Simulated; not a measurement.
# PtCu3: spectral function in the small cell's zone

How much of the parent's band structure survives the superstructure in PtCu3? Spin–orbit coupling is left out of the bands unless a step names it.

Main program and level: unnamed code; DFT, r2SCAN, plane-wave PAW, default files, scalar-relativistic.

### Step 1. The starting structure

It takes space group Pm-3m (No. 221, cubic). Conventional cell: a = 3.710 Å, b = 3.710 Å, c = 3.710 Å, α = 90.00°, β = 90.00°, γ = 90.00°. Nearest to Pt lie 12 Cu at 2.62 Å. Nearest to Cu lie 8 Cu at 2.62 Å and 4 Pt at 2.62 Å. Farther neighbours are not listed.

### Step 2. Effective bands

The supercell folds the bands of 4 small cells together. Projecting each state on the small cell's wave vectors undoes that and gives the initial-state part of what angle-resolved photoemission maps, without matrix elements.

input.yaml

```yaml
crystal:
  lattice:
    - [3.71, 0.0, 0.0]
    - [0.0, 3.71, 0.0]
    - [0.0, 0.0, 3.71]
  atoms:
    - { symbol: Pt, position: [0.0, 0.0, 0.0] }
    - { symbol: Cu, position: [0.5, 0.5, 0.0] }
    - { symbol: Cu, position: [0.5, 0.0, 0.5] }
    - { symbol: Cu, position: [0.0, 0.5, 0.5] }
kpoints:
  mp_grid: { grid: [10, 10, 10] }
  band_path:
    path:
      - [[0.0, 0.0, 0.0], [0.0, 0.5, 0.0], [0.5, 0.5, 0.0], [0.0, 0.0, 0.0], [0.5, 0.5, 0.5], [0.0, 0.5, 0.0]]
      - [[0.5, 0.5, 0.5], [0.5, 0.5, 0.0]]
    npoints: 8
scf:
  occupations: { method: fermi_dirac, width: 0.05 }
  n_extra_bands: 10
hamiltonian:
  xc: r2scan
  pseudopotentials: { kind: paw }
output:
  forces: true
  stress: true
  dos:
    projected: true
    de: 0.05
    e_range: [-30, 12]
    nscf_kmesh: { grid: [14, 14, 14] }
  fatbands: true
  eigenstates:
    kpoints:
      - [0.0, 0.0, 0.0]
      - [0.0, 0.08333333, 0.0]
      - [0.0, 0.16666667, 0.0]
      - [0.0, 0.25, 0.0]
      - [0.0, 0.33333333, 0.0]
      - [0.0, 0.41666667, 0.0]
      # [... 44 more points ...]
      - [0.16666667, 0.0, 0.0]
      - [0.08333333, 0.0, 0.0]
    e_range: [-9.0, 4.0]
    unfold: { supercell_matrix: [[-1, 1, 1], [1, -1, 1], [1, 1, -1]] }
```

Run with:

```
$ dft run input.yaml --threads 4 --pin off --max-ram 10240MiB --backend cpu --events-out ev --progress --plain --runs-dir out
```

Numbers of over 12 decimals in the logs are rounded to 6 here.

What it wrote:

```text
scf.n_extra_bands = 10 over 38 filled bands (N_el = 75.0): the run solves 48 bands
Engine: dft, x86_64-unknown-linux-gnu
Pseudopotentials: kind: paw
Pseudopotential: Pt, paw, valence charge 18, recommended cutoff 500 eV (meta_gga), Pt.paw
Pseudopotential: Cu, paw, valence charge 19, recommended cutoff 500 eV (meta_gga), Cu.paw
Functional definition: r2SCAN
  parameter k0 = 0.174
  parameter k1 = 0.065
  parameter a1 = 4.9479
  exchange = r2scan_x(k0 = k0, k1 = k1, a1 = a1)
  correlation = r2scan_c
Crystal: 4 atoms, lattice volume = 51.065 Å³
Basis set: ecut = 500 eV, 1309 PW (Γ), exchange–correlation on 120×120×120 points (64 copies of the dense FFT grid, shifted against one another)
Bands: 48, of which v1, the nominal top of the filled ones, is band 38 counted from 1 (37 counted from 0)
Symmetry: 48 space group operations
Space group: Pm-3m (ITA 221), of the structure as read, at distance tolerance 3.7e-5 Å
k-points: 56 of 1000
Non-local potential: Pt, projectors of the file, l = 0: 3, l = 1: 2, l = 2: 2, l = 3: 1
Non-local potential: Cu, projectors of the file, l = 0: 3, l = 1: 2, l = 2: 3, l = 3: 1
PAW form: soft (Blöchl's): semilocal exchange-correlation on the pseudo side does not see the compensation charge
PAW frozen core: Pt, regenerated for the run's functional (the file was generated under x = pbe(κ = 0.804, μ = 0.219515), c = pbe(β = 0.066725))
PAW frozen core: Cu, regenerated for the run's functional (the file was generated under x = pbe(κ = 0.804, μ = 0.219515), c = pbe(β = 0.066725))
PAW one-centre angular grid: Pt, 590 points (default); XC on 160 Gauss nodes
PAW one-centre angular grid: Cu, 590 points (default); XC on 160 Gauss nodes
Initial density: superposition of atomic densities (neutral atoms: chi_scale 0, normalization atom), corrected by the library's trained network
Initial wavefunctions: pseudopotential atomic-orbital guess
Functional: x = r2scan, c = r2scan; τ floored in thin density (d = 2e-4 eV/Å³)
SCF iter   1: F=—  HF=-32431.198280 eV  |F-HF|=—  |Δ(HF+E_count)|=         —  Δρ=3.61e-2  dr2=3.75e-1  dr2_τ=1.12e-2  ethr=1.77e-3  ⟨swp⟩=5.6  Hψ=9188  notcnv=0  defer=22
preconditioner: auto → Kerker (q_TF=auto, 2.909 Å⁻¹)  [metal: Δε(μ)=0.049 eV  Ē_g=12.479 eV  σ=0.050 eV  W_gap=0.23  n_scr=18 (ndim 8)  ℏωp=34.1 eV  f_vac=0.000  D(μ)=1.33/eV (n_scr^D=6)]
SCF iter   2: F=—  HF=-32431.165751 eV  |F-HF|=—  |Δ(HF+E_count)|=   3.25e-2  Δρ=1.47e-2  dr2=8.15e-2  dr2_τ=4.76e-3  ethr=5.01e-4  ⟨swp⟩=2.0  Hψ=4534  notcnv=0  defer=226
SCF iter   3: F=—  HF=-32431.139839 eV  |F-HF|=—  |Δ(HF+E_count)|=   2.59e-2  Δρ=1.03e-2  dr2=3.43e-2  dr2_τ=1.61e-3  ethr=1.09e-4  ⟨swp⟩=2.2  Hψ=4181  notcnv=0  defer=226
SCF iter   4: F=—  HF=-32431.134463 eV  |F-HF|=—  |Δ(HF+E_count)|=   5.38e-3  Δρ=3.68e-3  dr2=5.00e-3  dr2_τ=1.41e-4  ethr=4.57e-5  ⟨swp⟩=1.0  Hψ=2956  notcnv=0  defer=226
SCF iter   5: F=—  HF=-32431.133779 eV  |F-HF|=—  |Δ(HF+E_count)|=   6.84e-4  Δρ=8.95e-4  dr2=3.60e-4  dr2_τ=9.51e-6  ethr=6.67e-6  ⟨swp⟩=2.1  Hψ=3108  notcnv=0  defer=226
SCF iter   6: F=—  HF=-32431.134105 eV  |F-HF|=—  |Δ(HF+E_count)|=   3.26e-4  Δρ=2.57e-4  dr2=3.31e-5  dr2_τ=3.49e-6  ethr=4.80e-7  ⟨swp⟩=2.0  Hψ=3786  notcnv=0  defer=226
SCF iter   7: F=—  HF=-32431.134108 eV  |F-HF|=—  |Δ(HF+E_count)|=   2.97e-6  Δρ=8.16e-5  dr2=7.11e-6  dr2_τ=3.02e-7  ethr=4.42e-8  ⟨swp⟩=2.0  Hψ=3777  notcnv=0  defer=226
SCF iter   8: F=—  HF=-32431.134110 eV  |F-HF|=—  |Δ(HF+E_count)|=   1.11e-6  Δρ=2.01e-5  dr2=3.30e-7  dr2_τ=2.00e-8  ethr=9.48e-9  ⟨swp⟩=2.0  Hψ=3591  notcnv=0  defer=226
SCF iter   9: F=-32431.134110 eV  HF=-32431.134110 eV  |F-HF|=2.98e-8  |Δ(HF+E_count)|=   2.04e-7  Δρ=8.05e-6  dr2=4.24e-8  dr2_τ=7.56e-10  ethr=1.33e-10  ⟨swp⟩=8.4  Hψ=12082  notcnv=0
SCF 1 converged in 9 iterations: F = -32431.134110 eV  dr2 = 4.24e-8
  greatest PAW one-centre occupation: 1.000 electrons in one spin orbital (limit 2), on the Pt atom at site 0 (counted from 0), in its partial waves of l = 0
NSCF: frozen V_eff on 50 k-points
NSCF: frozen V_eff on 120 k-points
[...]
SCF converged after 9 iterations
Free energy (F): -32431.134110 eV
Harris-Foulkes:  -32431.134110 eV  (|F-HF|=2.98e-8)
Internal energy: -32431.122739 eV  (E = F + TS)
E sigma→0 (E₀):  -32431.128424 eV
Entropy (-TS):   -0.011371 eV (-2.843 meV/atom)
Fermi energy:    17.891011 eV
--- Per-component energies (eV) ---
  E_band       = -1288.005892
  E_kinetic    = 1537.648152
  E_local      = -13874.594452  (includes V_loc(G=0)·N_el)
  E_nonlocal   = 1394.048905
  E_hartree    = 6049.069325
  E_xc         = -501.023130
  E_vxc        = -710.549244  (∫ρ·V_xc dr)
  E_paw        = -14519.568213  (= ΣΔE_a)
  E_vpaw       = -1780.991024  (= ΣTr[D̂ρ^β])
  E_aug_tail   = 0.000523  (compensation charges beyond the density's cutoff)
  E_vtau       = 48.291736  (kinetic-family band-sum trace: ∫τ·v_τ [+ j·A + Jᵃ·Aᵃ] dr)
  E_ewald      = -12515.569032
  E_core_change = -1.134818  (= ΣΔE_core)
  E_smearing   = -0.011371  (= −TS)
  E_closure    = 0.000000  (closes the sum)
  Σ components = -32431.134110   (vs F -32431.134110, Δ=0.00e0)
--- Forces (eV/Å), atoms counted from 1 ---
  atom   1  Pt    -0.00000000     0.00000000    -0.00000000
  atom   2  Cu     0.00000000     0.00000000    -0.00000000
  atom   3  Cu     0.00000000    -0.00000000    -0.00000000
  atom   4  Cu     0.00000000    -0.00000000    -0.00000000
  max |Σ_I F_I| component: 1.08e-28 eV/Å
--- Stress (GPa, compression-positive) ---
       -3.870036       0.000000       0.000000
       -0.000000      -3.870036      -0.000000
        0.000000      -0.000000      -3.870036
  P = ⅓ Tr σ = -3.8700 GPa (-38.700 kbar)
--- Band table (eV; the first three rows and the last of 56) ---
  k-point 0: bands = [... 34 lower, 17.7978, 17.7978, 17.7978, 19.9368, 19.9368, 19.9368, 25.3587, 27.2639, ... 6 higher]
  k-point 1: bands = [... 34 lower, 17.5025, 17.5025, 17.7931, 19.3041, 20.3977, 20.3977, 25.6896, 27.1478, ... 6 higher]
  k-point 2: bands = [... 34 lower, 17.0304, 17.0304, 17.7812, 18.0651, 21.3850, 21.3850, 26.0387, 26.8477, ... 6 higher]
  k-point 55: bands = [... 34 lower, 17.1499, 17.3771, 17.3771, 17.6019, 17.6019, 17.6019, 21.8209, 23.6790, ... 6 higher]
```

Run time: 9.9 s. Hardware: 4 threads of AMD EPYC 7R13 (Zen 3), shared host; peak memory 0.71 GiB; 37 s of CPU time.

Numbers from this step:

| Item | Value |
| --- | --- |
| free energy | -32431.1341 eV |
| energy at zero smearing | -32431.1284 eV |
| smearing term TS | 0.01137 eV |
| Fermi energy | 17.89 eV |
| symmetry operations | 48 |
| pressure | -3.870 GPa |
| zero of energy | Fermi level |
| share of occupied states in no projected shell | 0.0129 of the occupied states in the window |
| DOS at the Fermi level | 1.560 states/eV/cell |

A(k,E), total over k along the path and E. Zero: Fermi level.

Ten even steps from '0' (0.00 eV⁻¹) to '9' (3.75 eV⁻¹), each cell a mean:
```
000000010000000000000000100000
000000000000000000000000000010
000000110000000000000001000002
000000200000000000000000000001
000000000001000000000001000000
000001000000000000000000000000
000001210001100000000010001112
100014332100100011000241110013
011265443330031100114632222344
543672234334213555553221123342
249720003323577322343104422210
982000001233445999878775322200
002200000023221000011112343000
000110002454310000000000134300
000024443200000000000001221244
000011111100000000000011101111
000122220000200000000321000012
000100000000010000002000000000
000000000000010000001000000000
001100000000000000020000000000
001000000000001000110000000000
010000000000001000200000000000
```
Columns: k along the path (Å⁻¹) from 0 to 7.60 (not evenly spaced); rows upwards: E (eV) from -8.72 to 3.68.

The electronic bands at the labelled points (eV, zero at the Fermi level; # counts the bands kept):

```csv
point,#19,#20,#21,#22,#23,#24,#25,#26
Γ,-0.11,-0.11,-0.11,2.03,2.03,2.03,7.45,9.36
halfway,-1.08,-0.95,-0.41,-0.13,4.06,4.06,8.25,8.76
X,-1.54,-1.24,-1.15,-0.15,6.97,6.97,7.93,7.93
halfway,-1.38,-0.87,-0.84,-0.83,3.35,3.93,8.53,8.53
M,-1.55,-1.55,-0.04,-0.04,0.86,1.87,9.49,10.77
halfway,-1.16,-1.03,-0.75,0.93,1.59,5.54,6.84,8.92
Γ,-0.11,-0.11,-0.11,2.03,2.03,2.03,7.45,9.36
halfway,-1.34,-0.77,-0.77,2.14,2.14,2.20,7.32,8.10
R,-0.76,-0.53,-0.53,-0.31,-0.31,-0.31,3.91,5.77
halfway,-1.03,-0.98,-0.88,-0.64,3.08,3.56,5.09,5.91
X,-1.54,-1.24,-1.15,-0.15,6.97,6.97,7.93,7.93
jump to R,-0.76,-0.53,-0.53,-0.31,-0.31,-0.31,3.91,5.77
halfway,-1.14,-0.96,-0.08,-0.08,0.78,1.16,6.66,6.83
M,-1.55,-1.55,-0.04,-0.04,0.86,1.87,9.49,10.77
```

Of the projections kept (Pt s, Pt d, Cu s, Cu d, not projected), the largest for each band there; the rest of the weight can lie on other orbitals:

```csv
point,#19,#20,#21,#22,#23,#24,#25,#26
Γ,Pt d 0.52,Pt d 0.52,Pt d 0.52,not projected 1.00,not projected 1.00,not projected 1.00,Pt s 0.64,Cu s 0.90
X,Pt d 0.64,Cu d 1.00,Cu d 0.64,Pt d 0.50,not projected 0.99,not projected 0.99,not projected 0.98,not projected 0.98
M,Cu d 0.62,Cu d 0.62,Cu d 0.51,Cu d 0.51,Pt s 0.42,Cu s 0.45,not projected 0.99,not projected 0.94
Γ,Pt d 0.52,Pt d 0.52,Pt d 0.52,not projected 1.00,not projected 1.00,not projected 1.00,Pt s 0.64,Cu s 0.90
R,not projected 1.00,Pt d 0.52,Pt d 0.52,not projected 1.00,not projected 1.00,not projected 1.00,Pt s 0.81,Cu s 0.82
X,Pt d 0.64,Cu d 1.00,Cu d 0.64,Pt d 0.50,not projected 0.99,not projected 0.99,not projected 0.98,not projected 0.98
```

Peaks of A(k,E) at the labelled points: for each region the eleven nearest the zero at most, each over 6 % of that point's highest, and the highest may be left out; weight and spread sum the levels within three half widths or 0.3 eV, so near peaks share levels. Peaks of the spectral function, the first 40 of 53 rows:

```csv
point,weight on,E (eV),A (1/eV),weight near the peak,rms spread of levels (eV)
Γ,total,-4.7,0.692,0.17,0.035
Γ,total,-2.72,10.25,2.596,0
Γ,total,-1.84,6.537,1.634,0
Γ,total,-0.72,0.783,0.182,0
Γ,total,-0.12,1.11,0.272,0
X,total,-5.58,2.572,0.639,0
X,total,-4.7,3.9,1.277,0.113
X,total,-4.44,1.663,1.277,0.113
X,total,-2.72,0.568,0.135,0
X,total,-1.84,0.627,0.122,0
X,total,-1.24,4.309,1.333,0.071
X,total,-0.72,2.564,0.606,0
X,total,-0.12,3.668,0.909,0
X,total,2.02,3.919,0.987,0
U,total,-5.06,1.575,0.414,0.055
U,total,-4.26,3.671,1.461,0.097
U,total,-4.08,2.832,1.461,0.097
U,total,-2.62,1.231,1.132,0.09
U,total,-2.4,3.786,1.132,0.09
U,total,-2.08,0.765,0.092,0
U,total,-1.74,2.57,0.929,0.126
U,total,-1.48,1.751,1.042,0.17
U,total,-1.18,1.478,0.771,0.164
U,total,-0.76,2.155,0.594,0.093
U,total,1.58,0.467,0.116,0
K,total,-5.06,1.575,0.414,0.055
K,total,-4.26,3.671,1.461,0.097
K,total,-4.08,2.832,1.461,0.097
K,total,-2.62,1.231,1.132,0.09
K,total,-2.4,3.786,1.132,0.09
K,total,-2.08,0.765,0.092,0
K,total,-1.74,2.57,0.929,0.126
K,total,-1.48,1.751,1.042,0.17
K,total,-1.18,1.478,0.771,0.164
K,total,-0.76,2.155,0.594,0.093
K,total,1.58,0.467,0.116,0
L,total,-5.68,2.99,0.75,0
L,total,-4.92,1.043,0.25,0
L,total,-3.04,2.382,1.25,0.13
L,total,-2.76,4.753,2,0.139
```

The DOS has structure finer than the step of the table below, so its rows give means over 1 eV, whole bins alone (the curve runs from -10.9 to 12.0 eV). Peaks (eV: height): total -4.2: 11.1, -2.6: 17.3, -2.0: 14.1, -1.4: 14.0; Cu 3d -4.2: 5.60, -2.6: 15.3, -2.0: 13.1, -1.4: 10.4; Pt 5d -5.2: 1.96, -4.2: 4.79, -1.4: 3.34; Cu 4s -5.6: 1.12, -2.7: 0.377, -0.1: 0.540, 6.0: 0.580; Pt 6s -6.9: 0.225, -5.2: 0.411, -4.2: 0.247, 1.6: 0.193.

* holds the states left over by the projection beside any projected weight of its own, shared among the starred shells. The DOS by E, zero at the Fermi level; means over each step; values in states/eV/cell:

```csv
E (eV),total,Cu 3d,Pt 5d,Cu 4s,Pt 6s,Cu 4p*,Pt 6p*
-10,3.2e-4,0,0,2.2e-4,9.1e-5,0,0
-9,0.170,5.2e-4,4.4e-4,0.118,0.0499,5.0e-4,4.4e-4
-8,0.381,0.00600,0.00696,0.250,0.114,0.00180,0.00173
-7,0.631,0.0343,0.0426,0.348,0.199,0.00417,0.00302
-6,1.32,0.227,0.344,0.572,0.164,0.00990,0.00692
-5,3.83,1.46,1.62,0.528,0.185,0.0248,0.0111
-4,6.38,3.48,2.51,0.182,0.124,0.0689,0.0255
-3,10.2,8.72,1.09,0.226,0.0583,0.111,0.0427
-2,10.4,9.16,0.900,0.137,0.0542,0.0937,0.0333
-1,8.43,5.68,2.38,0.221,0.0560,0.0668,0.0235
0,1.77,0.700,0.468,0.385,0.0632,0.111,0.0384
1,0.806,0.142,0.137,0.215,0.0968,0.161,0.0542
2,1.14,0.136,0.157,0.276,0.167,0.299,0.1000
3,0.972,0.0702,0.0828,0.239,0.0942,0.364,0.121
4,0.785,0.0367,0.0418,0.165,0.0612,0.360,0.120
5,0.768,0.0323,0.0273,0.161,0.101,0.335,0.112
6,1.06,0.0297,0.0516,0.428,0.0943,0.343,0.114
7,1.12,0.0178,0.0371,0.334,0.0464,0.515,0.172
8,1.13,0.0122,0.0218,0.276,0.0552,0.575,0.192
9,1.38,0.0102,0.0183,0.329,0.0479,0.734,0.245
10,1.43,0.00669,0.0125,0.191,0.0446,0.885,0.295
11,1.59,0.00496,0.00802,0.127,0.0459,1.05,0.350
```

Sums over each group's atoms; a table of it gives point samples, which can step over narrow peaks. DOS of the group against E, zero at the Fermi level; values in states/eV:

```csv
E (eV),Cu2: Cu 3d,Pt1: Pt 5d,Cu2: Cu 4s,Pt1: Pt 6s
-10,0,0,0,0
-8,0.00531,0.00606,0.250,0.113
-6,0.136,0.172,0.468,0.161
-4,3.76,2.76,0.148,0.132
-2,10.7,0.649,0.134,0.0614
0,0.581,0.303,0.476,0.0640
2,0.139,0.166,0.287,0.173
4,0.0348,0.0408,0.163,0.0553
6,0.0328,0.0670,0.537,0.0934
8,0.0118,0.0211,0.255,0.0501
10,0.00607,0.0111,0.156,0.0405
```

This run's widths, added to any smearing of the DOS itself: Gaussian 0.3 eV, Lorentzian 0.05 eV plus 0.08 an eV of depth. Table of intensity by binding energy, zero at the Fermi level; values in % of the maximum within 13 eV:

```csv
binding energy (eV),21.2 eV,60 eV,1253.6 eV,1486.7 eV,5414.7 eV
-1.0,1.29,1.25,1.32,1.32,1.31
-0.5,2.07,1.97,2.10,2.10,2.15
0.0,11.8,9.89,11.4,11.9,14.9
0.5,41.8,33.7,37.8,39.8,49.1
1.0,89.4,78.1,84.2,86.5,95.6
1.5,86.6,88.1,90.8,89.1,80.7
2.0,65.2,87.5,84.8,77.0,42.6
2.5,74.9,97.6,95.4,87.3,51.9
3.0,65.0,78.3,77.8,72.8,50.9
3.5,55.0,50.0,53.4,54.2,57.5
4.0,74.8,57.9,64.9,69.1,87.4
4.5,62.3,46.4,53.1,57.2,75.8
5.0,44.8,31.3,37.4,41.1,58.9
5.5,30.3,20.6,25.8,28.7,43.7
6.0,12.5,8.62,11.4,12.7,20.4
6.5,5.84,4.16,5.97,6.61,11.4
7.0,3.57,2.57,4.08,4.53,8.44
7.5,2.28,1.68,2.87,3.19,6.19
8.0,1.54,1.16,2.08,2.30,4.57
8.5,1.10,0.845,1.53,1.69,3.36
9.0,0.811,0.638,1.09,1.20,2.30
9.5,0.612,0.493,0.735,0.796,1.37
10.0,0.485,0.398,0.528,0.563,0.865
10.5,0.402,0.333,0.419,0.444,0.639
```

(Part 1 of 2 ends here.)

[Logs are printed without paths, hosts, clocks, repeated set-up lines and the standing remarks that a program may print on its own settings, such as how far it seeks lower states.]

[Hosts, paths, dates, database ids (printed as entryN), source tags and the programs' standing remarks are cut or masked in the printed files.]

[Maps of the electrostatic potential energy from the program leave out the sawtooth potential of an applied field or a dipole correction, so their vacuum need not be flat; work functions include it.]
